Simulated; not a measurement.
## PbS (Galena, Fm-3m): energy less the reference against strain, fitted and tested on a withheld row

The database entry behind the starting cell differs from later determinations by our own check (about 0.1 % short), so it need not match the best structure at ambient conditions.

System: PbS (Galena, Fm-3m), 1 S and 1 Pb in the cell. From the study “PbS (Galena, Fm-3m) under biaxial strain in the (111) plane”.

Method: DFT LDA, scalar-relativistic, plane waves, PAW; PAW set soft_1. Settings shared by all rows: cutoff 420 eV, Gaussian occupations, smearing width 0.01 eV. Spin-orbit coupling is left out, which can matter for the heavy elements here. The PAW files were made for PBE; the program adapts parts of them to the functional of the run, but their partial waves stay those of PBE, an approximation that was not tested in this session. Only the zone centre was solved, so an instability at another wavevector cannot show here.

Stress is positive in compression; energies are extrapolated to zero smearing, and E0 is that at rest; imaginary frequencies occur in the series; the edges not held and the atoms are relaxed in each cell; all runs use 12×12×12 k points and Gaussian smearing of 0.01 eV.

The table, with one value held back:

```
strain (%)  energy less the reference (meV/atom)
        -4                                 22.25
        -3                                 12.29
        -2                                  5.36
        -1                                  1.31
         0                                  0.00
         1                                  1.32
         2                                     ?
         3                                 11.50
         4                                 20.15
```

**Question.** Fit the rows given and predict the energy less the reference at strain = 2 %.

**Law.** Counted from rest, the energy starts with the square of the strain, and a cubic term holds the first anharmonic part. In symbols, E = c2 x² + c3 x³, x in %, with energy less the reference in meV/atom.

**Fit.** Least squares on 7 rows gives c2 = 1.3238 and c3 = -0.016081.

```
strain (%)  computed     fit  computed − fit
        -4     22.25  22.210           0.040
        -3     12.29  12.348          -0.058
        -2      5.36   5.424          -0.064
        -1      1.31   1.340          -0.030
         1      1.32   1.308           0.012
         3     11.50  11.480           0.020
         4     20.15  20.152          -0.002
```

The cubic term is negative, so stretching costs less than compression of the same size.

**Prediction.** At strain = 2 % the law predicts 5.167 meV/atom. The computed value is 5.18 meV/atom, 0.013 above the prediction. The row lies between fitted rows, so this is an interpolation. The miss is smaller than the rms residual of the fit, 0.039.

Measured cost of this study's runs, whether or not they are used above (LDA, PbS, 2 atoms, cutoff 420 eV), all on 4 threads of Intel Xeon at 2.50GHz (Skylake/Cascade Lake), shared host:

| run | k-mesh | runs | wall time |
| --- | --- | --- | --- |
| cell relaxation | 10×10×10 | 1 | 14 s |
| cell relaxation | 12×12×12 | 9 | 9.3 to 33 s each |
| DFPT phonons | 12×12×12 | 9 | 28 to 63 s each |

[Logs are printed without paths, hosts, clocks, repeated set-up lines and the standing remarks that a program may print on its own settings, such as how far it seeks lower states.]

[Hosts, paths, dates, database ids (printed as entryN), source tags and the programs' standing remarks are cut or masked in the printed files.]
